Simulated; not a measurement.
# Charge state +1 of V_Li in LiF (Fm-3m)

How does the lattice of LiF (Fm-3m) respond to V_Li at charge +1, and which states lie at the filling edge? The model is a cell of 54 host atoms with 1 Li taken out.

Main program and level: unnamed code; plane-wave PAW DFT, PBEsol and r2SCAN; relaxation and single points of a defect supercell at fixed charge in a uniform background.

### 1. Starting point

The cell holds 53 atoms: 26 Li and 27 F. Its edges and angles: a = 8.499 Å, b = 8.499 Å, c = 8.499 Å, α = 60.0°, β = 60.0°, γ = 60.0°. It derives from LiF (space group Fm-3m). Nearest the centre at fractional (0.667, 0.667, 0.333): F28 at 2.00 Å, F32 at 2.00 Å, F44 at 2.00 Å, F34 at 2.00 Å, F46 at 2.00 Å, F50 at 2.00 Å, Li13 at 2.83 Å, Li9 at 2.83 Å. The cell carries charge +1.

Screening for the image-charge correction: ε∞ = 2.09, ε0 = 9.46, from a response run on this crystal (DFPT, PBEsol) at that run's own cell.

The cell's shortest repeat is 8.5 Å.

The run is spin-polarised, with the moment locked to 2 μB.

### 2. Geometry, PBEsol

Each atom starts 0.05 Å or so off its site in a random direction: a symmetric start keeps its symmetry, and would miss off-centre moves and Jahn–Teller distortions. Forces are taken at one point at (¼, ¼, ¼). The cell holds 1 electron fewer than the neutral one, with a uniform background that keeps it neutral on the whole. The moment is locked at 2 μB to get this spin state; other moments, where tried, are runs of their own.

qp1_M2.relax/input.yaml

```yaml
crystal:
  lattice:
    - [0.0, 6.00988155, 6.00988155]
    - [6.00988155, 0.0, 6.00988155]
    - [6.00988155, 6.00988155, 0.0]
  atoms:
    - { symbol: Li, position: [0.0, 0.0, 0.0] }
    - { symbol: F, position: [0.16666667, 0.16666667, 0.16666667] }
    - { symbol: Li, position: [0.0, 0.0, 0.33333333] }
    - { symbol: F, position: [0.16666667, 0.16666667, 0.5] }
    - { symbol: Li, position: [0.0, 0.0, 0.66666667] }
    - { symbol: F, position: [0.16666667, 0.16666667, 0.83333333] }
    - { symbol: Li, position: [0.0, 0.33333333, 0.0] }
    - { symbol: F, position: [0.16666667, 0.5, 0.16666667] }
    - { symbol: Li, position: [0.0, 0.33333333, 0.33333333] }
    - { symbol: F, position: [0.16666667, 0.5, 0.5] }
    - { symbol: Li, position: [0.0, 0.33333333, 0.66666667] }
    - { symbol: F, position: [0.16666667, 0.5, 0.83333333] }
    - { symbol: Li, position: [0.0, 0.66666667, 0.0] }
    - { symbol: F, position: [0.16666667, 0.83333333, 0.16666667] }
    - { symbol: Li, position: [0.0, 0.66666667, 0.33333333] }
    - { symbol: F, position: [0.16666667, 0.83333333, 0.5] }
    - { symbol: Li, position: [0.0, 0.66666667, 0.66666667] }
    - { symbol: F, position: [0.16666667, 0.83333333, 0.83333333] }
    - { symbol: Li, position: [0.33333333, 0.0, 0.0] }
    - { symbol: F, position: [0.5, 0.16666667, 0.16666667] }
    - { symbol: Li, position: [0.33333333, 0.0, 0.33333333] }
    - { symbol: F, position: [0.5, 0.16666667, 0.5] }
    - { symbol: Li, position: [0.33333333, 0.0, 0.66666667] }
    - { symbol: F, position: [0.5, 0.16666667, 0.83333333] }
    - { symbol: Li, position: [0.33333333, 0.33333333, 0.0] }
    - { symbol: F, position: [0.5, 0.5, 0.16666667] }
    - { symbol: Li, position: [0.33333333, 0.33333333, 0.33333333] }
    - { symbol: F, position: [0.5, 0.5, 0.5] }
    - { symbol: Li, position: [0.33333333, 0.33333333, 0.66666667] }
    - { symbol: F, position: [0.5, 0.5, 0.83333333] }
    - { symbol: Li, position: [0.33333333, 0.66666667, 0.0] }
    - { symbol: F, position: [0.5, 0.83333333, 0.16666667] }
    - { symbol: Li, position: [0.33333333, 0.66666667, 0.33333333] }
    - { symbol: F, position: [0.5, 0.83333333, 0.5] }
    - { symbol: Li, position: [0.33333333, 0.66666667, 0.66666667] }
    - { symbol: F, position: [0.5, 0.83333333, 0.83333333] }
    - { symbol: Li, position: [0.66666667, 0.0, 0.0] }
    - { symbol: F, position: [0.83333333, 0.16666667, 0.16666667] }
    - { symbol: Li, position: [0.66666667, 0.0, 0.33333333] }
    - { symbol: F, position: [0.83333333, 0.16666667, 0.5] }
    - { symbol: Li, position: [0.66666667, 0.0, 0.66666667] }
    - { symbol: F, position: [0.83333333, 0.16666667, 0.83333333] }
    - { symbol: Li, position: [0.66666667, 0.33333333, 0.0] }
    - { symbol: F, position: [0.83333333, 0.5, 0.16666667] }
    - { symbol: Li, position: [0.66666667, 0.33333333, 0.33333333] }
    - { symbol: F, position: [0.83333333, 0.5, 0.5] }
    - { symbol: Li, position: [0.66666667, 0.33333333, 0.66666667] }
    - { symbol: F, position: [0.83333333, 0.5, 0.83333333] }
    - { symbol: Li, position: [0.66666667, 0.66666667, 0.0] }
    - { symbol: F, position: [0.83333333, 0.83333333, 0.16666667] }
    - { symbol: F, position: [0.83333333, 0.83333333, 0.5] }
    - { symbol: Li, position: [0.66666667, 0.66666667, 0.66666667] }
    - { symbol: F, position: [0.83333333, 0.83333333, 0.83333333] }
  host:
    repeats: [3, 3, 3]
    atoms:
      - { symbol: Li, position: [0.0, 0.0, 0.0] }
      - { symbol: F, position: [0.5, 0.5, 0.5] }
total_charge: 1
basis:
  ecutwfc: 420
  xc_grid: 2
hamiltonian:
  xc: pbesol
  pseudopotentials: { kind: paw, paw: { folder: soft_1 }, xc_functional: pbe }
kpoints:
  mp_grid: { grid: [1, 1, 1], shift: [0.25, 0.25, 0.25] }
magnetization:
  spin_polarized: true
  initial_magnetization: 2
  spin_locking: { lock_magnetization: hard }
scf:
  occupations: { method: fixed }
  max_iter: 80
output:
  forces: true
  charged_corrections:
    epsilon: 2.09
    static_epsilon: 9.46
    defect_position: [0.666667, 0.666667, 0.333333]
relax:
  f_tol: 0.02
  max_steps: 80
  random_displacement: { amplitude: 0.05, seed: 2252 }
checkpoint:
  write: "../qp1_M2.relax.run"
  compress: false
  write_wavefunctions: true
  write_every: 100000
```

Started as:

```
$ dft run input.yaml --threads 4 --pin off --max-ram 7536MiB --backend cpu --events-out ev --progress --plain --runs-dir out
```

Numbers of over 12 decimals in the logs are rounded to 6 here.

The log of the run:

```text
[... repeated set-up lines and file paths are left out, and long positions are rounded to six places ...]
Engine: dft, aarch64-unknown-linux-gnu
Pseudopotentials: kind: paw
Pseudopotential: Li, paw, valence charge 3, recommended cutoff 420 eV (normal), soft_1/Li.paw
Pseudopotential: F, paw, valence charge 7, recommended cutoff 420 eV (normal), soft_1/F.paw
Functional definition: PBEsol
  exchange = pbesol_x
  correlation = pbesol_c
Crystal: 53 atoms, lattice volume = 434.138 Å³
Basis set: ecut = 420 eV, 8441 PW (Γ), exchange–correlation on 120×120×120 points (8 copies of the dense FFT grid, shifted against one another)
Bands: 187, of which v1, the nominal top of the filled ones, is band 133 counted from 1 (132 counted from 0)
Symmetry: 1 space group operations
k-points: 1
Non-local potential: Li, projectors of the file, l = 0: 3, l = 1: 2, l = 2: 1
Non-local potential: F, projectors of the file, l = 0: 2, l = 1: 2, l = 2: 1
PAW form: soft (Blöchl's): semilocal exchange-correlation on the pseudo side does not see the compensation charge
PAW frozen core: F, regenerated for the run's functional, and the local potential with it (the file was generated under x = pbe(κ = 0.804, μ = 0.219515), c = pbe(β = 0.066725))
PAW one-centre angular grid: Li, 110 points (default); XC on 64 Gauss nodes
PAW one-centre angular grid: F, 110 points (default); XC on 64 Gauss nodes
Initial density: superposition of atomic densities (chi_scale 0.1, normalization cell, long waves kept (reshape's long-wave potential 0.26 eV rms))
Starting moments: Σ|m| = 2 μB on 53 of 53 sites
Initial wavefunctions: pseudopotential atomic-orbital guess
Functional: x = pbesol(κ = 0.804, μ = 0.123457), c = pbesol(β = 0.046)
SCF iter   1: F=—  HF=-26966.851408 eV  |F-HF|=—  |Δ(HF+E_count)|=         —  Δρ=5.60e-2 (↑2.62e-2 ↓5.60e-2)  dr2=2.04e1  dr2_m=2.00e0  M=2.000 μB ∫|m|=2.068 μB  β_m=0.30  ethr=3.10e-3  ⟨swp⟩=5.0  Hψ=1167  notcnv=0  defer=88
preconditioner: auto → Resta (q_TF=auto, 2.514 Å⁻¹)  ε∞=2.8  [insulator: Δε(μ)=0.100 eV  Ē_g=19.452 eV  n_scr=112 (ndim 8)  ℏωp=26.1 eV  f_vac=0.000  ε∞_Penn≈2.8]
spin=Collinear: Resta preconditioning applied to the charge; magnetization (m = ρ↑ − ρ↓) channel mixes plain (no charge-response kernel on spin).
SCF iter   2: F=—  HF=-26967.918608 eV  |F-HF|=—  |Δ(HF+E_count)|=    1.07e0  Δρ=5.42e-2 (↑2.14e-2 ↓5.42e-2)  dr2=1.72e1  dr2_m=2.12e0  M=2.000 μB ∫|m|=2.120 μB  β_m=0.31  ethr=3.10e-3  ⟨swp⟩=2.0  Hψ=612  notcnv=0  defer=99
SCF iter   3: F=—  HF=-26967.511453 eV  |F-HF|=—  |Δ(HF+E_count)|=   4.07e-1  Δρ=4.01e-2 (↑1.71e-2 ↓4.01e-2)  dr2=1.01e1  dr2_m=1.15e0  M=2.000 μB ∫|m|=2.102 μB  β_m=0.27  ethr=3.10e-3  ⟨swp⟩=2.0  Hψ=443  notcnv=0  defer=104
SCF iter   4: F=—  HF=-26967.762548 eV  |F-HF|=—  |Δ(HF+E_count)|=   2.51e-1  Δρ=3.30e-2 (↑1.02e-2 ↓3.30e-2)  dr2=6.36e0  dr2_m=8.21e-1  M=2.000 μB ∫|m|=2.145 μB  β_m=0.28  ethr=3.10e-3  ⟨swp⟩=2.0  Hψ=335  notcnv=0  defer=104
SCF iter   5: F=—  HF=-26967.593825 eV  |F-HF|=—  |Δ(HF+E_count)|=   1.69e-1  Δρ=2.47e-2 (↑7.10e-3 ↓2.47e-2)  dr2=3.62e0  dr2_m=5.26e-1  M=2.000 μB ∫|m|=2.139 μB  β_m=0.38  ethr=2.39e-3  ⟨swp⟩=2.0  Hψ=342  notcnv=0  defer=104
SCF iter   6: F=—  HF=-26967.815480 eV  |F-HF|=—  |Δ(HF+E_count)|=   2.22e-1  Δρ=3.21e-2 (↑6.32e-3 ↓3.21e-2)  dr2=5.40e0  dr2_m=8.69e-1  M=2.000 μB ∫|m|=2.173 μB  β_m=0.29  ethr=1.36e-3  ⟨swp⟩=2.5  Hψ=384  notcnv=0  defer=104
SCF iter   7: F=—  HF=-26967.731551 eV  |F-HF|=—  |Δ(HF+E_count)|=   8.39e-2  Δρ=3.10e-2 (↑3.90e-3 ↓3.10e-2)  dr2=4.98e0  dr2_m=8.57e-1  M=2.000 μB ∫|m|=2.165 μB  β_m=0.21  ethr=1.36e-3  ⟨swp⟩=2.0  Hψ=394  notcnv=0  defer=104
SCF iter   8: F=—  HF=-26967.521872 eV  |F-HF|=—  |Δ(HF+E_count)|=   2.10e-1  Δρ=1.94e-2 (↑3.09e-3 ↓1.94e-2)  dr2=2.01e0  dr2_m=3.42e-1  M=2.000 μB ∫|m|=2.148 μB  β_m=0.25  ethr=1.36e-3  ⟨swp⟩=1.5  Hψ=281  notcnv=0  defer=95
SCF iter   9: F=—  HF=-26967.470012 eV  |F-HF|=—  |Δ(HF+E_count)|=   5.19e-2  Δρ=1.14e-2 (↑2.15e-3 ↓1.14e-2)  dr2=5.49e-1  dr2_m=1.30e-1  M=2.000 μB ∫|m|=2.122 μB  β_m=0.30  ethr=7.57e-4  ⟨swp⟩=1.5  Hψ=281  notcnv=0  defer=95
SCF iter  10: F=—  HF=-26967.466778 eV  |F-HF|=—  |Δ(HF+E_count)|=   3.23e-3  Δρ=1.19e-2 (↑1.52e-3 ↓1.19e-2)  dr2=6.50e-1  dr2_m=1.39e-1  M=2.000 μB ∫|m|=2.126 μB  β_m=0.34  ethr=2.06e-4  ⟨swp⟩=2.0  Hψ=282  notcnv=0  defer=103
SCF iter  11: F=—  HF=-26967.533785 eV  |F-HF|=—  |Δ(HF+E_count)|=   6.70e-2  Δρ=2.42e-2 (↑1.54e-3 ↓2.42e-2)  dr2=3.09e0  dr2_m=5.60e-1  M=2.000 μB ∫|m|=2.182 μB  β_m=0.23  ethr=2.06e-4  ⟨swp⟩=1.5  Hψ=333  notcnv=0  defer=102  recentre
SCF iter  12: F=—  HF=-26967.471551 eV  |F-HF|=—  |Δ(HF+E_count)|=   6.22e-2  Δρ=9.29e-3 (↑1.02e-3 ↓9.29e-3)  dr2=3.76e-1  dr2_m=8.48e-2  M=2.000 μB ∫|m|=2.128 μB  β_m=0.20  ethr=2.06e-4  ⟨swp⟩=1.5  Hψ=340  notcnv=0  defer=96
SCF iter  13: F=—  HF=-26967.466858 eV  |F-HF|=—  |Δ(HF+E_count)|=   4.69e-3  Δρ=5.35e-3 (↑7.06e-4 ↓5.35e-3)  dr2=1.02e-1  dr2_m=2.95e-2  M=2.000 μB ∫|m|=2.122 μB  β_m=0.18  ethr=1.41e-4  ⟨swp⟩=1.0  Hψ=279  notcnv=0  defer=95
SCF iter  14: F=—  HF=-26967.468078 eV  |F-HF|=—  |Δ(HF+E_count)|=   1.22e-3  Δρ=6.05e-3 (↑5.71e-4 ↓6.05e-3)  dr2=1.78e-1  dr2_m=3.54e-2  M=2.000 μB ∫|m|=2.124 μB  β_m=0.14  ethr=3.85e-5  ⟨swp⟩=2.0  Hψ=283  notcnv=0  defer=103
SCF iter  15: F=—  HF=-26967.467371 eV  |F-HF|=—  |Δ(HF+E_count)|=   7.06e-4  Δρ=3.75e-3 (↑3.48e-4 ↓3.75e-3)  dr2=6.28e-2  dr2_m=1.41e-2  M=2.000 μB ∫|m|=2.125 μB  β_m=0.14  ethr=3.85e-5  ⟨swp⟩=1.5  Hψ=281  notcnv=0  defer=102
SCF iter  16: F=—  HF=-26967.467502 eV  |F-HF|=—  |Δ(HF+E_count)|=   1.31e-4  Δρ=4.10e-3 (↑2.82e-4 ↓4.10e-3)  dr2=8.25e-2  dr2_m=1.64e-2  M=2.000 μB ∫|m|=2.125 μB  β_m=0.13  ethr=2.36e-5  ⟨swp⟩=1.0  Hψ=279  notcnv=0  defer=95
SCF iter  17: F=—  HF=-26967.467474 eV  |F-HF|=—  |Δ(HF+E_count)|=   2.76e-5  Δρ=2.87e-3 (↑2.42e-4 ↓2.87e-3)  dr2=3.83e-2  dr2_m=8.14e-3  M=2.000 μB ∫|m|=2.126 μB  β_m=0.10  ethr=2.36e-5  ⟨swp⟩=1.0  Hψ=279  notcnv=0  defer=95
SCF iter  18: F=—  HF=-26967.467235 eV  |F-HF|=—  |Δ(HF+E_count)|=   2.39e-4  Δρ=1.58e-3 (↑2.19e-4 ↓1.58e-3)  dr2=1.17e-2  dr2_m=2.58e-3  M=2.000 μB ∫|m|=2.126 μB  β_m=0.15  ethr=1.44e-5  ⟨swp⟩=1.0  Hψ=279  notcnv=0  defer=95
SCF iter  19: F=—  HF=-26967.467244 eV  |F-HF|=—  |Δ(HF+E_count)|=   8.39e-6  Δρ=9.72e-4 (↑1.61e-4 ↓9.72e-4)  dr2=4.27e-3  dr2_m=1.01e-3  M=2.000 μB ∫|m|=2.126 μB  β_m=0.18  ethr=4.41e-6  ⟨swp⟩=1.0  Hψ=279  notcnv=0  defer=95
SCF iter  20: F=—  HF=-26967.467832 eV  |F-HF|=—  |Δ(HF+E_count)|=   5.88e-4  Δρ=3.67e-4 (↑9.33e-5 ↓3.67e-4)  dr2=6.62e-4  dr2_m=1.44e-4  M=2.000 μB ∫|m|=2.126 μB  β_m=0.19  ethr=1.60e-6  ⟨swp⟩=1.0  Hψ=374  notcnv=0  defer=95
[...]
SCF iter   9: F=—  HF=-26967.892935 eV  |F-HF|=—  |Δ(HF+E_count)|=   1.14e-5  Δρ=9.19e-5 (↑4.64e-5 ↓9.19e-5)  dr2=3.22e-5  dr2_m=1.09e-5  M=2.000 μB ∫|m|=2.128 μB  β_m=0.20  ethr=7.14e-8  ⟨swp⟩=1.0  Hψ=279  notcnv=0  defer=95
SCF iter  10: F=—  HF=-26967.893511 eV  |F-HF|=—  |Δ(HF+E_count)|=   5.76e-4  Δρ=5.19e-5 (↑3.68e-5 ↓5.19e-5)  dr2=1.13e-5  dr2_m=3.55e-6  M=2.000 μB ∫|m|=2.128 μB  β_m=0.25  ethr=1.21e-8  ⟨swp⟩=1.0  Hψ=279  notcnv=0  defer=95
SCF iter  11: F=—  HF=-26967.893513 eV  |F-HF|=—  |Δ(HF+E_count)|=   1.66e-6  Δρ=3.72e-5 (↑1.36e-5 ↓3.72e-5)  dr2=6.16e-6  dr2_m=1.71e-6  M=2.000 μB ∫|m|=2.128 μB  β_m=0.26  ethr=4.24e-9  ⟨swp⟩=2.0  Hψ=440  notcnv=0  defer=95
SCF iter  12: F=—  HF=-26967.893514 eV  |F-HF|=—  |Δ(HF+E_count)|=   1.44e-6  Δρ=8.25e-5 (↑4.59e-6 ↓8.25e-5)  dr2=3.68e-5  dr2_m=6.60e-6  M=2.000 μB ∫|m|=2.128 μB  β_m=0.17  ethr=2.31e-9  ⟨swp⟩=2.0  Hψ=380  notcnv=0  defer=95  recentre
SCF iter  13: F=—  HF=-26967.893513 eV  |F-HF|=—  |Δ(HF+E_count)|=   7.55e-7  Δρ=2.51e-5 (↑5.23e-6 ↓2.51e-5)  dr2=3.63e-6  dr2_m=5.82e-7  M=2.000 μB ∫|m|=2.128 μB  β_m=0.16  ethr=2.31e-9  ⟨swp⟩=1.0  Hψ=279  notcnv=0  defer=95
SCF iter  14: F=—  HF=-26967.893513 eV  |F-HF|=—  |Δ(HF+E_count)|=   2.23e-8  Δρ=6.69e-6 (↑4.30e-6 ↓6.69e-6)  dr2=1.88e-7  dr2_m=3.28e-8  M=2.000 μB ∫|m|=2.128 μB  β_m=0.29  ethr=1.36e-9  ⟨swp⟩=1.0  Hψ=279  notcnv=0  defer=95
SCF iter  15: F=—  HF=-26967.893514 eV  |F-HF|=—  |Δ(HF+E_count)|=   1.27e-7  Δρ=8.14e-6 (↑2.83e-6 ↓8.14e-6)  dr2=2.98e-7  dr2_m=5.62e-8  M=2.000 μB ∫|m|=2.128 μB  β_m=0.29  ethr=3.76e-11  ⟨swp⟩=2.0  Hψ=648  notcnv=0
SCF iter  16: F=—  HF=-26967.893514 eV  |F-HF|=—  |Δ(HF+E_count)|=   6.72e-8  Δρ=9.50e-6 (↑1.87e-6 ↓9.50e-6)  dr2=4.34e-7  dr2_m=8.60e-8  M=2.000 μB ∫|m|=2.128 μB  β_m=0.24  ethr=7.06e-11  ⟨swp⟩=1.0  Hψ=279  notcnv=0  defer=95
SCF iter  17: F=—  HF=-26967.893514 eV  |F-HF|=—  |Δ(HF+E_count)|=   2.59e-8  Δρ=5.14e-6 (↑8.24e-7 ↓5.14e-6)  dr2=1.20e-7  dr2_m=2.55e-8  M=2.000 μB ∫|m|=2.128 μB  β_m=0.19  ethr=7.06e-11  ⟨swp⟩=1.0  Hψ=279  notcnv=0  defer=95
iter 18 did not close the SCF: its close was put off for a magnetic moment that had not settled (scf_convergence_deferred on its scf_iter line)
SCF iter  18: F=-26967.893514 eV  HF=-26967.893514 eV  |F-HF|=6.91e-10  |Δ(HF+E_count)|=   4.36e-9  Δρ=1.11e-6 (↑4.73e-7 ↓1.11e-6)  dr2=6.24e-9  dr2_m=1.10e-9  M=2.000 μB ∫|m|=2.128 μB  β_m=0.23  ethr=3.76e-11  ⟨swp⟩=2.0  Hψ=648  notcnv=0
SCF iter  19: F=-26967.893514 eV  HF=-26967.893514 eV  |F-HF|=6.18e-11  |Δ(HF+E_count)|=   2.50e-9  Δρ=5.38e-7 (↑2.97e-7 ↓5.38e-7)  dr2=1.40e-9  dr2_m=3.03e-10  M=2.000 μB ∫|m|=2.128 μB  ethr=2.35e-12  ⟨swp⟩=1.0  Hψ=661  notcnv=0
SCF 5 converged in 19 iterations: F = -26967.893514 eV  dr2 = 1.40e-9
relax step   5: F+E_penalty+E_count = -26967.89351360 eV  Δ(F+E_penalty+E_count) = -1.143e-3 eV  max|allowed force component| = 1.082e-2 eV/Å  Δτ_max = 0.0108 Å  (19 SCF iters, accepted)
NSCF: frozen V_eff on 1 k-points
the band table was solved once a step of the walk had ended and its energy, with any forces and stress, was formed, with the checks that follow a solve (1826 applications of the Hamiltonian). They found nothing against the state; [...]
SCF converged after 19 iterations
Stability checked in part: among states of this total moment the steps that led to this state did not find it unstable. No probe was made; neither looks for a lower state of another moment (fixed_total_moment; see scf.lower_state_search)
Magnetization: 2.0000 μB (134.0000 up, 132.0000 down)
Absolute magnetization: 2.1280 μB (∫|ρ↑−ρ↓|, with the PAW one-centre terms)
Spin contamination: 0.0012 ħ² per cell (⟨S²⟩ above its minimum at these occupations)
Per-site moments (μB) at R_I (Å): [(9.154984215913972e-5, 0.795956), (0.073424, 0.824819), (-0.000206579, 0.824819), [... 50 left out ...]
Free energy (F): -26967.893514 eV
Harris-Foulkes:  -26967.893514 eV  (|F-HF|=6.18e-11)
Internal energy: -26967.893514 eV  (E = F + TS)
E sigma→0 (E₀):  -26967.893514 eV
Fermi energy:    0.731539 (↑ 0.598828, ↓ 0.731539) eV
--- Per-component energies (eV) ---
  E_band       = -3131.923798
  E_kinetic    = 5781.664035
  E_local      = -17594.883943  (includes V_loc(G=0)·N_el)
  E_nonlocal   = 1859.028317
  E_hartree    = 6087.853131
  E_xc         = -2294.270379
  E_vxc        = -2963.271548  (∫ρ·V_xc dr)
  E_paw        = -5936.918725  (= ΣΔE_a)
  E_vpaw       = -2390.192700  (= ΣTr[D̂ρ^β])
  E_aug_tail   = 0.026140  (compensation charges beyond the density's cutoff)
  E_ewald      = -14871.538042
  E_core_change = 1.145952  (= ΣΔE_core)
  E_smearing   = -0.000000  (= −TS)
  E_closure    = -0.000000  (closes the sum)
  E_deformation_potential = 15.405512  (in the stress; not in F)
  Σ components = -26967.893514   (vs F -26967.893514, Δ=0.00e0)
--- Forces (eV/Å), atoms counted from 1 ---
  atom   1  Li     0.00131226    -0.00442886     0.01081968
  atom   2  F      0.00330797     0.00481659    -0.00110745
  [... 25 atoms left out ...]
  atom  28  F      0.00085918    -0.00406411     0.00362335
  [... 3 atoms left out ...]
  atom  32  F     -0.00013121     0.00431576    -0.00373197
  [... 1 atom left out ...]
  atom  34  F     -0.00508657     0.00070506     0.00135677
  atom  35  Li    -0.00110151     0.00157910    -0.00064415
  [... 8 atoms left out ...]
  atom  44  F      0.00444627    -0.00282254    -0.00009089
  atom  45  Li     0.00008156     0.00282970    -0.00076743
  atom  46  F      0.00221301    -0.00246027     0.00477892
  atom  47  Li    -0.00052581     0.00364684    -0.00513939
  [... 2 atoms left out ...]
  atom  50  F      0.00008336     0.00044726    -0.00316283
  [... 1 atom left out ...]
  atom  52  Li    -0.00204676    -0.00322785    -0.00194516
  [... 1 atom left out ...]
  max |Σ_I F_I| component: 5.76e-6 eV/Å
--- Charged-cell corrections in eV (Makov–Payne, q = +1.000 e, ε = 9.460) ---
  F (periodic)     = -26967.893514  (uncorrected; the corrections below are reported, never added to it)
  E_corr1          = +0.290309  (monopole, q²α_M/2εL)
  F Makov-Payne    = -26967.603204  (F + E_corr1; no measured alignment; for a localised charge, not one spread in a band: unchecked)
  no potential alignment in this run, which stands beside a crystal: run the host's input off dft write-host-input, and read the two finished runs by dft place-levels (neither reads a slab, a wire or a sheet, whose cell leaves a vacuum)
--- Band table (eV) ---
  k-point 0 ↑: bands = ["-39.3281", "-39.3151", "-39.2978", "-39.2975", [... 179 left out ...] "18.3463", "18.3467", "18.5101", "18.6727"]
  k-point 0 ↓: bands = ["-39.3291", "-39.3160", "-39.2987", "-39.2984", [... 179 left out ...] "18.3484", "18.3488", "18.5130", "18.6828"]
--- Relaxed structure (5 steps of the walk, 5 accepted, 0 SCFs on fresh bases) ---
  F+E_penalty+E_count = -26967.89351360 eV   max|allowed force component| = 1.082e-2 eV/Å
  atoms:
    - { symbol: Li, position: [0.002819, 0.002227, -0.000849] }
    - { symbol: F, position: [0.166987, 0.166625, 0.166038] }
    [... 25 atoms left out ...]
    - { symbol: F, position: [0.491701, 0.491295, 0.508695] }
    [... 3 atoms left out ...]
    - { symbol: F, position: [0.491662, 0.842141, 0.157856] }
    [... 1 atom left out ...]
    - { symbol: F, position: [0.491267, 0.841942, 0.508586] }
    - { symbol: Li, position: [0.340374, 0.666680, 0.659650] }
    [... 8 atoms left out ...]
    - { symbol: F, position: [0.842515, 0.491259, 0.157853] }
    - { symbol: Li, position: [0.666974, 0.337815, 0.333133] }
    - { symbol: F, position: [0.842092, 0.491079, 0.508486] }
    - { symbol: Li, position: [0.666944, 0.340452, 0.659395] }
    [... 2 atoms left out ...]
    - { symbol: F, position: [0.842105, 0.841883, 0.157751] }
    [... 1 atom left out ...]
    - { symbol: Li, position: [0.666865, 0.666559, 0.662212] }
    [... 1 atom left out ...]
```

Wall time 73 s (4 threads of Arm Neoverse V1, shared host); peak memory 1.2 GiB.

Relaxation path:

| step | energy less that of the first step (eV) | largest force component (eV/Å) |
| --- | --- | --- |
| 1 | 0.0000 | 0.6089 |
| 2 | -0.2173 | 0.3533 |
| 3 | -0.3978 | 0.1695 |
| 4 | -0.4245 | 0.0204 |
| 5 | -0.4257 | 0.0108 |

The atoms that moved most (Å, from the sites as typed, ahead of the random displacement):

```
atom      dx      dy      dz  length
 F34   0.105  -0.002  -0.002   0.105
 F44  -0.104   0.002   0.002   0.104
 F32   0.001  -0.104   0.002   0.104
 F28   0.001   0.002  -0.103   0.103
 F50  -0.001  -0.002   0.103   0.103
 F46  -0.001   0.103  -0.002   0.103
Li47   0.000  -0.043   0.043   0.061
 Li9   0.042  -0.042   0.000   0.060
```

The largest force component ends at 0.0108 eV/Å, within the tolerance of 0.02 eV/Å. The energy fell by 0.43 eV, counted from the randomly displaced start.

Neighbours of the ideal centre at the end:

```csv
atom,distance (Å)
F28,2.105
F32,2.106
F34,2.107
F46,2.107
F50,2.107
F44,2.109
Li47,2.772
Li35,2.773
Li21,2.774
Li37,2.774
Li9,2.775
Li13,2.776
Li45,2.795
Li39,2.795
Li52,2.796
Li33,2.796
```

(Part 1 of 2 ends here.)

[Logs are printed without paths, hosts, clocks, repeated set-up lines and the standing remarks that a program may print on its own settings, such as how far it seeks lower states.]

[Hosts, paths, dates, database ids (printed as entryN), source tags and the programs' standing remarks are cut or masked in the printed files.]

[A defect's name tells the site on which it was built; relaxed atoms can leave that site.]

[For some hosts the program warned that the k-mesh of the response run may be too coarse for force constants and the static dielectric constant; such warnings are not shown here.]
